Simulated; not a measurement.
Computed results, one entry a study.

```cif
data_er
_symmetry_space_group_name_H-M 'P6_3/mmc'
_symmetry_Int_Tables_number 194
_cell_length_a 3.5731
_cell_length_b 3.5731
_cell_length_c 5.6979
_cell_angle_alpha 90.000
_cell_angle_beta 90.000
_cell_angle_gamma 120.000
_cell_volume 63.00
loop_
_atom_site_label
_atom_site_type_symbol
_atom_site_symmetry_multiplicity
_atom_site_Wyckoff_symbol
_atom_site_fract_x
_atom_site_fract_y
_atom_site_fract_z
_atom_site_occupancy
Er1 Er 2 c 0.33333 0.66667 0.25000 1
_calc_subject 'Er (hcp): relaxation for a chemical potential'
_calc_method 'plane-wave PAW DFT, PBEsol; relaxation of a reference phase for chemical potentials; PAW set soft_1'
_calc_program 'unnamed code'
_calc_settings 'cutoff 420 eV, 12×12×7 k-mesh, smearing width 0.05 eV, PAW set soft 1, starting moments 3 3 μB'
_calc_cost '1 run, 72 s in all on 4 threads of Arm Neoverse N1, shared host (the runs of this entry)'
_calc_notes 'In doubt: a part-filled 4f shell, where there is one, can sit in one of many states, so energies may not be the lowest and differences between runs may mislead; derivatives with an open 4f shell can jump between states, which bears on forces and vibrations. The run is spin-polarised, with a total moment of 4.92 μB a cell (absolute 4.93). The program’s warnings: given moment on shells. Open 4f shells are treated poorly by a semilocal functional without U.'
_calc_volume_per_atom_start_and_end '30.64 and 31.50 Å³'
_calc_cell_vectors_at_the_end_lengths '3.573, 3.573, 5.698 Å'
_calc_total_moment_per_atom '2.46 μB'
```

[Logs are printed without paths, hosts, clocks, repeated set-up lines and the standing remarks that a program may print on its own settings, such as how far it seeks lower states.]

[Hosts, paths, dates, database ids (printed as entryN), source tags and the programs' standing remarks are cut or masked in the printed files.]
